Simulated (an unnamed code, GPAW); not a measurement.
## Accuracy in the optics of VS2 (model structure)

Aim: to see which settings the spectrum of VS2 (model structure) depends on. The structure is a model built here, which may or may not match a known phase. The cell is first relaxed with the unnamed code.

Method: DFT, PBE, plane-wave PAW (GPAW data sets), scalar-relativistic, RPA, optical limit, in GPAW 26.7.0.

## (1) The structure

The cell holds 3 atoms: 1 V and 2 S. Cell: a = 3.125 Å, b = 3.125 Å, c = 29.513 Å, α = 90.0°, β = 90.0°, γ = 120.0°. All Se replaced by S in a single layer of VSe2. Vacuum lies along c. The height across the vacuum is the one that the program set for its solve, not the one typed.

## (2) Relaxation

The structure was built or cut out here, so it is relaxed before any spectrum is computed.

This step: DFT, PBE, plane-wave PAW, default files, scalar-relativistic, relaxation (unnamed code).

File input.yaml:

```yaml
crystal:
  lattice:
    - [3.1245038186, 0.0, 0.0]
    - [-1.5622519093, 2.7058996812, 0.0]
    - [0.0, 0.0, 19.067]
  atoms:
    - { symbol: V, position: [0.3333333333, 0.6666666667, 0.5], spin: 2.0 }
    - { symbol: S, position: [0.0, 0.0, 0.57490141] }
    - { symbol: S, position: [0.6666666667, 0.3333333333, 0.42509859] }
  periodic: [true, true, false]
magnetization:
  spin_polarized: true
kpoints:
  mp_grid: { grid: [8, 8, 1] }
scf:
  occupations: { method: fermi_dirac, width: 0.05 }
hamiltonian:
  xc: pbe
output:
  forces: true
  stress: true
relax:
  f_tol: 0.02
  max_steps: 50
  cell: {}
```

Run with:

```console
dft run input.yaml --threads 1 --pin off --max-ram 4096MiB --backend cpu --events-out ev --progress --plain --runs-dir out
```

Numbers of over 12 decimals in the logs are rounded to 6 here.

The program printed:

```text
[...]
F+E_penalty+E_count = -4719.15071030 eV   max|allowed force component| = 3.696e-4 eV/Å   (the final SCF, on the basis selected at the relaxed cell)
  cell:  # Å, volume = 259.8538 Å³
    - [3.188568, 0.0, 0.0]
    - [-1.594284, 2.761381, 0.0]
    - [0.0, 0.0, 29.51258073788]
  atoms:
    - { symbol: V, position: [0.333333, 0.666667, 0.323032] }
    - { symbol: S, position: [0, 0, 0.372787] }
    - { symbol: S, position: [0.666667, 0.333333, 0.273277] }
[key lines of the parts left out:]
SCF converged after 10 iterations
Magnetization: 0.6157 μB (12.8079 up, 12.1921 down)
Free energy (F): -4719.150710 eV
Fermi energy:    -5.489776 eV
P = ½ c Tr σ = 0.0114 N/m
```

Run time: 35 s. Hardware: 1 thread of Arm Neoverse V1, shared host; peak memory 0.52 GiB.

With the open boundary the program solves in a cell lengthened to 29.5 Å along the normal; volumes below are of that cell.

Relaxation path:

```
step  energy less that of the first step (eV)  largest force component (eV/Å)  volume (Å³)
   1                                   0.0000                          1.0293       249.52
   2                                  -0.0789                          0.1636       253.83
   3                                  -0.0886                          0.0164       259.08
   4                                  -0.0887                          0.0006       259.85
  5*                                  -0.0891                          0.0004       259.85
```

Relaxation steps marked * repeat the geometry before them on a plane-wave basis chosen anew for their cell, so energy and pressure can jump there.

The run keeps the 12 symmetry operations that it works with, so distortions that break them were not tested.

```
cell as run  before  after  change
      a (Å)   3.125  3.189  +2.1 %
      b (Å)   3.125  3.189  +2.1 %
```

The atoms that moved most (Å, along periodic axes as changes of fractional coordinates times the final cell, across vacuum about the mean position):

```
atom     dx     dy      dz  length
  S2  0.000  0.000   0.040   0.040
  S3  0.000  0.000  -0.040   0.040
```

Final coordinates:

```xyz
3
Lattice="3.1886 0.0000 0.0000 -1.5943 2.7614 0.0000 0.0000 0.0000 29.5126" Properties=species:S:1:pos:R:3
V     0.0000    1.8409    9.5335
S     0.0000    0.0000   11.0019
S     1.5943    0.9205    8.0651
```

The relaxation ends with a largest force component of 3.7e-4 eV/Å.

## (3) Ground state

The self-consistent density comes first; it also tells whether there is a gap, which decides the occupations and the need for a Drude term.

This step: DFT, PBE, plane-wave PAW (GPAW data sets), scalar-relativistic, ground state (GPAW 26.7.0).

The cell differs from the one that the last finished run ended in (c 29.513 → 19.067 Å).

File gs.py:

```python
from ase import Atoms
from ase.dft.bandgap import bandgap
from gpaw import GPAW, PW, FermiDirac

atoms = Atoms(['V', 'S', 'S'],
              cell=[[3.188567678196, 0.000000000000, 0.000000000000],
                    [-1.594283839098, 2.761380611004, 0.000000000000],
                    [0.000000000000, 0.000000000000, 19.067000000000]],
              scaled_positions=[[0.333333333333, 0.666666666667, 0.500000000000],
                                [1.000000000000, 1.000000000000, 0.577012299500],
                                [0.666666666667, 0.333333333333, 0.422987700500]],
              pbc=[True, True, False])
atoms.set_initial_magnetic_moments([2.0, 0.0, 0.0])
atoms.calc = GPAW(mode=PW(400), xc='PBE', kpts={'size': (8, 8, 1), 'gamma': True},
                  occupations=FermiDirac(0.05), maxiter=150, txt='gs.txt')
print('energy (eV)', atoms.get_potential_energy())
print('Fermi level (eV)', atoms.calc.get_fermi_level())
print('valence electrons', atoms.calc.get_number_of_electrons())
print('gap (eV)', bandgap(atoms.calc, output=None)[0])
print('direct gap (eV)', bandgap(atoms.calc, direct=True, output=None)[0])
print('moments', atoms.get_magnetic_moments().round(3).tolist())
atoms.calc.write('gs.gpw')
```

Run with:

```console
OMP_NUM_THREADS=1 python gs.py
```

The program printed:

```text
__  _  _
 | _ |_)|_||  |
 |__||  | ||/\| - 26.7.0

Versions:
  Python: 3.12.14
  ASE:    3.29.0
  Numpy:  2.5.5
  Scipy:  1.18.1
  Libxc:  7.0.0

Input parameters:
  mode=PW(ecut=400.0),
  kpts=MonkhorstPack(size=(8, 8, 1), gamma=True),
  maxiter=150,
  occupations=Occupations(name='fermi-dirac', width=0.05, fixmagmom=False),
  xc=XC(name='PBE')

Diagonalizing LCAO Hamiltonian
Converting LCAO to pw mode

             S
[...]
|         18 |         3.449 |     0.000 |         3.479 |     0.000 |
|        ... |               |           |               |           |
|         20 |         5.105 |     0.000 |         5.170 |     0.000 |

No gap
No difference between direct/indirect transitions
vacuum-level: 3.780  # V

--- standard output ---
energy (eV) -19.239707
Fermi level (eV) -1.715032
valence electrons 25.0
gap (eV) 0.0
direct gap (eV) 0.0
moments [0.584, -0.022, -0.022]
[key lines of the parts left out:]
Converged in 14 steps
Free energy:     -19.242283
dipole moment: (-5.396544, -8.709949, 0.000003)  # |e|*Ang
```

Numbers from this step:

| Quantity | Value |
| --- | --- |
| energy | -19.24 eV |
| Fermi energy | -1.715 eV |
| electrons | 25 |
| site moments | 0.584, -0.022, -0.022 μB |

There are states at the Fermi level within the smearing, so the occupations stay smeared and the carriers get a Drude term.

## (4) Bands for the response

At the fixed density, many empty bands are solved on the mesh of the response, since the spectrum sums over them.

This step: DFT, PBE, plane-wave PAW (GPAW data sets), scalar-relativistic, bands at fixed density (GPAW 26.7.0).

File nscf.py:

```python
from ase.dft.bandgap import bandgap
from gpaw import GPAW, FermiDirac

calc = GPAW('gs.gpw').fixed_density(kpts={'size': (28, 28, 1), 'gamma': True}, nbands=51, convergence={'bands': 45},
                                    occupations=FermiDirac(0.05), txt='nscf.txt')
print('gap (eV)', bandgap(calc, output=None)[0])
print('direct gap (eV)', bandgap(calc, direct=True, output=None)[0])
print('top band over the Fermi level (eV)', min(calc.get_eigenvalues(kpt=k)[44] for k in range(len(calc.get_ibz_k_points()))) - calc.get_fermi_level())
calc.write('full.gpw', mode='all')
```

Run with:

```console
OMP_NUM_THREADS=1 python nscf.py
```

The program printed:

```text
Diagonalizing LCAO Hamiltonian
Converting LCAO to pw mode
convergence criteria:
- Maximum integral of absolute [eigenst]ate change: 4e-08 eV^2 / valence electron
maximum number of iterations: 150

SCF iterations
|iter     |      energy | eigst |  dens |  magmom |
|iter:   1||             | +3.36 |       |  +0.6177|
|iter:   2||             | +2.15 |       |  +0.6177|
|iter:   3||             | +1.41 |       |  +0.6177|
[...]
|iter:  14||             | -6.61 |       |  +0.6177|
|iter:  15||             | -7.09 |       |  +0.6177|
|iter:  16||             | -7.49c|       |  +0.6177|
SCF steps: 16
  __  _  _
 | _ |_)|_||  |
 |__||  | ||/\| - 26.7.0

Versions:
  Python: 3.12.14
  ASE:    3.29.0
  Numpy:  2.5.5
  Scipy:  1.18.1
  Libxc:  7.0.0

Input parameters:
  mode=PW(ecut=400.0),
  convergence={'bands': 45},
  gpts=array([15, 15, 90]),
  kpts=MonkhorstPack(size=(28, 28, 1), gamma=True),
  maxiter=150,
  nbands=51,
  occupations=Occupations(name='fermi-dirac', width=0.05, fixmagmom=False),
  parallel={},
  xc=XC(name='PBE')

--- standard output ---
gap (eV) 0.0
direct gap (eV) 0.0
top band over the Fermi level (eV) 17.791022
```

## (5) Dielectric function, RPA

Local fields let the induced charge screen the field inside the cell, which as a rule lowers ε, most along directions where the density is uneven.

This step: DFT, PBE, plane-wave PAW (GPAW data sets), scalar-relativistic, RPA, optical limit (GPAW 26.7.0).

File df.py:

```python
from gpaw.response.df import DielectricFunction

df = DielectricFunction('full.gpw', frequencies={'type': 'nonlinear', 'domega0': 0.03, 'omega2': 8},
                        ecut=50,
                        eta=0.1,
                        nbands=45,
                        truncation='2D',
                        rate=0.1,
                        txt='df.txt')
for direction in ['x', 'z']:
    df.get_polarizability(xc='RPA', direction=direction, filename=f'df_{direction}.csv')
```

Run with:

```console
OMP_NUM_THREADS=1 python df.py
```

The program printed:

```text
Using integrator: PointIntegrator
NonLinearFrequencyDescriptor(from 0.000 to 89.005 eV, 530 points)
Nonperiodic BCs:  [False False  True]
Using integrator: PointIntegrator
NonLinearFrequencyDescriptor(from 0.000 to 89.005 eV, 530 points)
Nonperiodic BCs:  [False False  True]
Using integrator: PointIntegrator

Calculating chi0 body with:
    Ground state adapter containing:
    Number of spins: 2
    Number of kpoints: 784
    Number of irreducible kpoints: 80
    Number of completely occupied states: 10
    Number of partially occupied states: 15

[...]
Integral kind: spectral function wings

Calculating drude chi0 with:
    Number of frequency points:530
    Plasma frequency decay rate: 0.1 eV

    Ground state adapter containing:
    Number of spins: 2
    Number of kpoints: 784
    Number of irreducible kpoints: 80
    Number of completely occupied states: 10
    Number of partially occupied states: 15

Symmetries of q_c:
    Direct symmetries (Uq -> q): 6
    Indirect symmetries (TUq -> q): 6
In total 12 allowed symmetries.

80 groups of equivalent kpoints. 89.795918% reduction.

Integral kind: intraband
Plasma frequency:
[[1.9 -0.j 0.  +0.j 0.  -0.j]
 [0.  +0.j 1.9 -0.j 0.  +0.j]
 [0.  +0.j 0.  +0.j 0.01+0.j]]
```

This step gave:

```
strongest absorbance peak : 4.074 eV
peak absorbance           : 13.38 %
```

Table of absorbance of the free sheet, E ∥ x by photon energy; read off at these points:

```
photon energy (eV)  absorbance of the free sheet, E ∥ x (%)
              0.50                                     4.49
              1.00                                     9.77
              1.50                                     5.48
              2.00                                     3.67
              2.50                                     5.03
              3.00                                     6.00
              3.50                                     8.38
              4.00                                     13.2
              4.07                                     13.4
              4.50                                     10.8
              5.00                                     11.5
              5.08                                     11.6
              5.50                                     8.99
              6.00                                     6.36
              6.50                                     4.79
              7.00                                     4.78
              7.50                                     3.61
              8.00                                     5.26
              8.50                                     7.32
              9.00                                     8.89
              9.50                                     9.05
             10.00                                    10.00
             10.50                                     10.8
             10.88                                     12.0
             11.00                                     11.8
             11.50                                     9.08
             12.00                                     7.58
             12.50                                     6.78
             13.00                                     6.64
             13.43                                     7.32
             13.50                                     7.23
             14.00                                     6.88
             14.50                                     6.44
             15.00                                     5.27
             15.50                                     5.38
             16.00                                     4.80
             16.50                                     4.25
             17.00                                     4.43
             17.50                                     5.12
```

## (6) Fewer bands

Transitions reach only as high as the empty bands summed, and the bands left out also lower the static response.

Changes to df.py since step 5:

```diff
@@ -5,3 +5,3 @@
                         eta=0.1,
-                        nbands=45,
+                        nbands=23,
                         truncation='2D',
@@ -9,3 +9,3 @@
                         txt='df.txt')
-for direction in ['x', 'z']:
+for direction in ['x']:
     df.get_polarizability(xc='RPA', direction=direction, filename=f'df_{direction}.csv')
```

Run with:

```console
OMP_NUM_THREADS=1 python df.py
```

The program printed:

```text
Using integrator: PointIntegrator
NonLinearFrequencyDescriptor(from 0.000 to 76.487 eV, 515 points)
Nonperiodic BCs:  [False False  True]
Using integrator: PointIntegrator
NonLinearFrequencyDescriptor(from 0.000 to 76.487 eV, 515 points)
Nonperiodic BCs:  [False False  True]
Using integrator: PointIntegrator

Calculating chi0 body with:
    Ground state adapter containing:
    Number of spins: 2
    Number of kpoints: 784
    Number of irreducible kpoints: 80
    Number of completely occupied states: 10
    Number of partially occupied states: 15

[...]
Integral kind: spectral function wings

Calculating drude chi0 with:
    Number of frequency points:515
    Plasma frequency decay rate: 0.1 eV

    Ground state adapter containing:
    Number of spins: 2
    Number of kpoints: 784
    Number of irreducible kpoints: 80
    Number of completely occupied states: 10
    Number of partially occupied states: 15

Symmetries of q_c:
    Direct symmetries (Uq -> q): 6
    Indirect symmetries (TUq -> q): 6
In total 12 allowed symmetries.

80 groups of equivalent kpoints. 89.795918% reduction.

Integral kind: intraband
Plasma frequency:
[[1.9 -0.j 0.  +0.j 0.  -0.j]
 [0.  +0.j 1.9 -0.j 0.  +0.j]
 [0.  +0.j 0.  +0.j 0.01+0.j]]
```

Numbers from this step:

* strongest absorbance peak: 4.076 eV

The runs together. The absorbance of the free sheet by photon energy; read off at these points:

```
photon energy (eV)  base run (%)  fewer bands (%)
              0.50          4.49             4.49
              1.00          9.77             9.74
              1.50          5.48             5.46
              2.00          3.67             3.65
              2.50          5.03             5.02
              3.00          6.00             6.01
              3.50          8.38             8.33
              4.00          13.2             13.2
              4.07          13.4             13.4
              4.50          10.8             10.8
              5.00          11.5             11.7
              5.08          11.6             11.8
              5.50          8.99             9.06
              6.00          6.36                -
              6.50          4.79                -
              7.00          4.78                -
              7.50          3.61                -
              8.00          5.26                -
              8.50          7.32                -
              9.00          8.89                -
              9.50          9.05                -
             10.00         10.00                -
             10.50          10.8                -
             10.88          12.0                -
             11.00          11.8                -
             11.50          9.08                -
             12.00          7.58                -
             12.50          6.78                -
             13.00          6.64                -
             13.43          7.32                -
             13.50          7.23                -
             14.00          6.88                -
             14.50          6.44                -
             15.00          5.27                -
             15.50          5.38                -
             16.00          4.80                -
             16.50          4.25                -
             17.00          4.43                -
             17.50          5.12                -
```

The strongest peak hardly moves (4.074 to 4.076 eV).

[end of part 1 of 2]

[Machine, clock and banner lines and Python warnings are left out of the logs.]

[Logs are printed without paths, hosts, clocks, repeated set-up lines and the standing remarks that a program may print on its own settings, such as how far it seeks lower states.]

[Hosts, paths, dates, database ids (printed as entryN), source tags and the programs' standing remarks are cut or masked in the printed files.]
